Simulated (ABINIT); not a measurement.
# Quasiparticle gap of SiC (F-43m) in ABINIT

Aim: the G0W0 gap of SiC (F-43m) on PBE, step by step.

Main program and level: ABINIT 10.8.3; PBE and many-body steps on it, plane waves.

**Experimental background.**

- Gap 2.39 eV: band gap at cryogenic temperature; bulk crystal (literature value) (quoted in “Silicon carbide diodes for neutron detection”, 2020, arxiv:2009.14696).

- Gap 2.4 eV: Tauc optical (indirect) gap of annealed polycrystalline 3C-SiC; UV-VIS spectroscopic ellipsometry, Tauc analysis; film (CVD ultrathin polycrystalline film, annealed, about 5 nm grains) (“On-Demand CMOS-Compatible Fabrication of Ultrathin Self-Aligned SiC Nanowire Arrays”, 2018, pmc:6267454).

### 1. Starting point

It takes space group F-43m (No. 216, cubic). The conventional cell has a = 4.358 Å, b = 4.358 Å, c = 4.358 Å, α = 90.00°, β = 90.00°, γ = 90.00°. Si has 4 C at 1.89 Å nearest. C has 4 Si at 1.89 Å nearest. Farther neighbours are not listed.

The cell and positions come from the Crystallography Open Database and are kept as given unless a step says otherwise.

### 2. Ground state

This step: ABINIT 10.8.3; DFT, PBE, plane waves, norm-conserving pseudopotentials.

The ground-state density comes first.

run.abi reads:

```
acell 3*1.0 Angstrom
rprim 
  -0.000000000000 2.179000000000 2.179000000000
  2.179000000000 -0.000000000000 2.179000000000
  2.179000000000 2.179000000000 -0.000000000000
ntypat 2
znucl 14 6
natom 2
typat 1 2
xred 
  0.000000000000 0.000000000000 0.000000000000
  0.250000000000 0.250000000000 0.250000000000
pp_dirpath "pseudos"
pseudos "Si.upf, C.upf"
ecut 37
ngkpt 8 8 8
nshiftk 1
shiftk 0 0 0
kptopt 1
chksymbreak 0
nband 9
occopt 1
tolvrs 1e-10
nstep 60
prtwf 0
optforces 0
optstress 0
indata_prefix "in"
outdata_prefix "out"
tmpdata_prefix "tmp"
```

Launch:

```console
OMP_NUM_THREADS=1 mpirun -n 4 abinit run.abi > log
```

Numbers of over 12 decimals in the logs are rounded to 6 here.

The log of the run:

```text
.Version 10.8.3 of ABINIT. v10.8.2 released Aug 2026.

 Symmetries : space group F-4 3 m (#216); Bravais cF (face-center cubic)
================================================================================
 Values of the parameters that define the memory need of the present run
     intxc =       0    ionmov =       0      iscf =       7    lmnmax =       6
     lnmax =       6     mgfft =      32  mpssoang =       3    mqgrid =    3001
     natom =       2  nloc_mem =       1    nspden =       1   nspinor =       1
    nsppol =       1      nsym =      24    n1xccc =    2501    ntypat =       2
    occopt =       1   xclevel =       2
-    mband =           9        mffmem =           1         mkmem =           8
       mpw =        1514          nfft =       32768          nkpt =          29
================================================================================
  Rough estimation (10% accuracy) of disk space for files :
================================================================================

--------------------------------------------------------------------------------
------------- Echo of variables that govern the present computation ------------
--------------------------------------------------------------------------------
 -outvars: echo values of preprocessed input variables --------
            acell      1.8897261259E+00  1.8897261259E+00  1.8897261259E+00 Bohr

      chksymbreak           0
             ecut      3.70000000E+01 Hartree
-          fftalg         312

              ixc     -101130
              kpt      0.00000000E+00  0.00000000E+00  0.00000000E+00
                       1.25000000E-01  0.00000000E+00  0.00000000E+00
                       2.50000000E-01  0.00000000E+00  0.00000000E+00
                       3.75000000E-01  0.00000000E+00  0.00000000E+00
                       5.00000000E-01  0.00000000E+00  0.00000000E+00
                       1.25000000E-01  1.25000000E-01  0.00000000E+00
                       2.50000000E-01  1.25000000E-01  0.00000000E+00
                       3.75000000E-01  1.25000000E-01  0.00000000E+00
                       5.00000000E-01  1.25000000E-01  0.00000000E+00
   [... 18 further rows ...]
                      -3.75000000E-01  5.00000000E-01  1.25000000E-01
                      -2.50000000E-01  5.00000000E-01  2.50000000E-01
         kptrlatt        8    0    0      0    8    0      0    0    8
          kptrlen      4.65866071E+01
P           mkmem           8
            natom           2
            nband           9
            ngfft          32      32      32
             nkpt          29
            nstep          60
             nsym          24
           ntypat           2
              occ      2.000000  2.000000  2.000000  2.000000  0.000000  0.000000
[...]
optforces           0
        optstress           0
            prtwf           0
            rprim     -0.0000000000E+00  2.1790000000E+00  2.1790000000E+00
[...]
spgroup         216

           tolvrs      1.00000000E-10

             xred      0.0000000000E+00  0.0000000000E+00  0.0000000000E+00
[...]
znucl       14.00000    6.00000

================================================================================

 chkinp: Checking input parameters for consistency.

================================================================================
== DATASET  1 ==================================================================
-   mpi_nproc: 4, omp_nthreads: 1 (-1 if OMP is not activated)

--- !DatasetInfo
iteration_state: {dtset: 1, }
dimensions: {natom: 2, nkpt: 29, mband: 9, nsppol: 1, nspinor: 1, nspden: 1, mpw: 1514, }
cutoff_energies: {ecut:  37.0, pawecutdg:  -1.0, }
electrons: {nelect:   8.00000000E+00, charge:   0.00000000E+00, occopt:   1.00000000E+00, tsmear:   1.00000000E-02, }

 Real(R)+Recip(G) space primitive vectors, cartesian coordinates (Bohr,Bohr^-1):
 R(1)=  0.0000000  4.1177132  4.1177132  G(1)= -0.1214266  0.1214266  0.1214266
 R(2)=  4.1177132  0.0000000  4.1177132  G(2)=  0.1214266 -0.1214266  0.1214266
 R(3)=  4.1177132  4.1177132  0.0000000  G(3)=  0.1214266  0.1214266 -0.1214266
 Unit cell volume ucvol=  1.3963629E+02 bohr^3
 Angles (23,13,12)=  6.00000000E+01  6.00000000E+01  6.00000000E+01 degrees

 getcut: wavevector=  0.0000  0.0000  0.0000  ngfft=  32  32  32
         ecut(hartree)=     37.000   => boxcut(ratio)=   2.00684

--- Pseudopotential description ------------------------------------------------
- Si Generated using ONCVPSP code by D. R. Hamann
- 14.00000   4.00000  171031                  znucl, zion, pspdat
12 -101130 2 -1 1510                          pspcod,pspxc,lmax,lloc,mmax
     nproj     2     2     2
  pspatm : epsatm=    9.34321561
         --- l  ekb(1:nproj) -->
[...]
pspatm: atomic psp has been read  and splines computed

- C Generated using ONCVPSP code by D. R. Hamann
-  6.00000   4.00000  171031                  znucl, zion, pspdat
12 -101130 1 -1 1248                          pspcod,pspxc,lmax,lloc,mmax
     nproj     2     2     0
  pspatm : epsatm=    4.31346680
         --- l  ekb(1:nproj) -->
[...]
1   -4.199961   -0.877517
 pspatm: atomic psp has been read  and splines computed

   1.09253459E+02                                ecore*ucvol(ha*bohr**3)
--------------------------------------------------------------------------------

_setup2: Arith. and geom. avg. npw (full set) are    1500.803    1500.779

================================================================================

--- !BeginCycle
iteration_state: {dtset: 1, }
solver: {iscf: 7, nstep: 60, nline: 4, wfoptalg: 0, }
tolerances: {tolvrs: 1.00E-10, }

     iter   Etot(hartree)      deltaE(h)  residm     vres2
 ETOT  1  -10.168909568532    -1.017E+01 1.492E-01 3.560E+02
 ETOT  2  -10.231491617092    -6.258E-02 4.611E-03 1.493E+02
 ETOT  3  -10.269767516249    -3.828E-02 1.428E-01 1.358E-01
 ETOT  4  -10.269786963279    -1.945E-05 4.462E-02 3.686E-03
 ETOT  5  -10.269787210627    -2.473E-07 7.191E-05 1.612E-04
 ETOT  6  -10.269787226935    -1.631E-08 1.202E-03 9.974E-07
 ETOT  7  -10.269787227057    -1.217E-10 5.882E-03 9.720E-09
 ETOT  8  -10.269787227058    -9.184E-13 2.099E-03 2.203E-10
 ETOT  9  -10.269787227058    -6.217E-14 3.861E-03 3.480E-12

 At SCF step    9       vres2   =  3.48E-12 < tolvrs=  1.00E-10 =>converged.

--- !ResultsGS
iteration_state: {dtset: 1, }
comment   : Summary of ground state results
lattice_vectors:
- [ -0.0000000,   4.1177132,   4.1177132, ]
- [  4.1177132,  -0.0000000,   4.1177132, ]
- [  4.1177132,   4.1177132,  -0.0000000, ]
lattice_lengths: [   5.82333,    5.82333,    5.82333, ]
lattice_angles: [ 60.000,  60.000,  60.000, ] # degrees, (23, 13, 12)
lattice_volume:   1.3963629E+02
convergence: {deltae: -6.217E-14, res2:  3.480E-12, residm:  3.861E-03, diffor:  0.000E+00, }
etotal    :  -1.02697872E+01
entropy   :   0.00000000E+00
fermie    :   2.51183540E-01
cartesian_stress_tensor: null
pressure_GPa: null
xred      :
- [  0.0000E+00,   0.0000E+00,   0.0000E+00, Si]
- [  2.5000E-01,   2.5000E-01,   2.5000E-01,  C]
cartesian_forces: null
force_length_stats: {min: null, max: null, mean: null, }

 Integrated electronic density in atomic spheres:
 ------------------------------------------------
 Atom  Sphere_radius  Integrated_density
    1        2.00000          1.92719290
    2        2.00000          4.23371404
================================================================================

 ----iterations are completed or convergence reached----

 Mean square residual over all n,k,spin=   14.795E-06; max=  38.608E-04
 reduced coordinates (array xred) for    2 atoms
       0.000000000000      0.000000000000      0.000000000000
       0.250000000000      0.250000000000      0.250000000000
 rms dE/dt=  0.0000E+00; max dE/dt=  0.0000E+00; dE/dt below (all hartree)
    1       0.000000000000      0.000000000000      0.000000000000
    2       0.000000000000      0.000000000000      0.000000000000

 cartesian coordinates (angstrom) at end:
    1      0.000000     0.000000     0.000000
    2      1.089500     1.089500     1.089500
 length scales=  1.889726125908  1.889726125908  1.889726125908 bohr
              =  1.000000000000  1.000000000000  1.000000000000 angstroms
 prteigrs : about to open file out_EIG
 Fermi (or HOMO) energy (hartree) =   0.25118   Average Vxc (hartree)=  -0.41495
 Eigenvalues (hartree) for nkpt=  29  k points:
 kpt#   1, nband=  9, wtk=  0.00195, kpt=  0.0000  0.0000  0.0000 (reduced coord)
  -0.31511    0.25118    0.25118    0.25118    0.47989    0.51987    0.51987    0.51987
   0.78510
 prteigrs : prtvol=0 or 1, do not print more k-points.

--- !EnergyTerms
iteration_state     : {dtset: 1, }
comment             : Components of total free energy in Hartree
kinetic             :  5.89032805913901E+00
hartree             :  1.16700143504615E+00
xc                  : -3.77898474893224E+00
Ewald energy        : -1.04656108775139E+01
psp_core            :  7.82414532507906E-01
local_psp           : -4.12559242220303E+00
non_local_psp       :  2.60656794897942E-01
total_energy        : -1.02697872270581E+01
total_energy_eV     : -2.79455146899521E+02
band_energy         :  2.75566795094544E-01

== END DATASET(S) ==============================================================
================================================================================

 -outvars: echo values of variables after computation  --------
           etotal     -1.0269787227E+01
            nband           9
             nkpt          29
          spgroup         216
 [... the other variables as echoed above ...]

 Calculation completed.
```

The job ended after 3.4 s (4 MPI ranks of Arm Neoverse V2, shared host; peak memory 0.26 GiB).

Numbers from this step:

```yaml
total_energy: -279.4551 eV
gap: 1.361 eV
k_of_the_valence_top: 0, 0, 0
k_of_the_conduction_bottom: 0.5, 0.5, 0
least_direct_gap: 4.553 eV
```

The gap is indirect, with the least direct gap 3.19 eV higher.

(Continued in part 2 of 3.)

[Paths, hosts, dates, memory and timing lines, banners, echoed tables and standing remarks are left out of the program output.]

[Logs are printed without paths, hosts, clocks, repeated set-up lines and the standing remarks that a program may print on its own settings, such as how far it seeks lower states.]

[Runs of the session that timed out or met a known fault of the program may be left out.]

[Hosts, paths, dates, database ids (printed as entryN), source tags and the programs' standing remarks are cut or masked in the printed files.]

[G0W0 gaps are taken among the corrected bands and points alone; a level outside them can change the order at an edge.]

[Where the unnamed code stands beside ABINIT at settings called matched, ABINIT's density can come from a denser mesh and the files from another edition; pairs whose starting gaps differed by over 0.03 eV were left out, so agreement reads better than it is.]
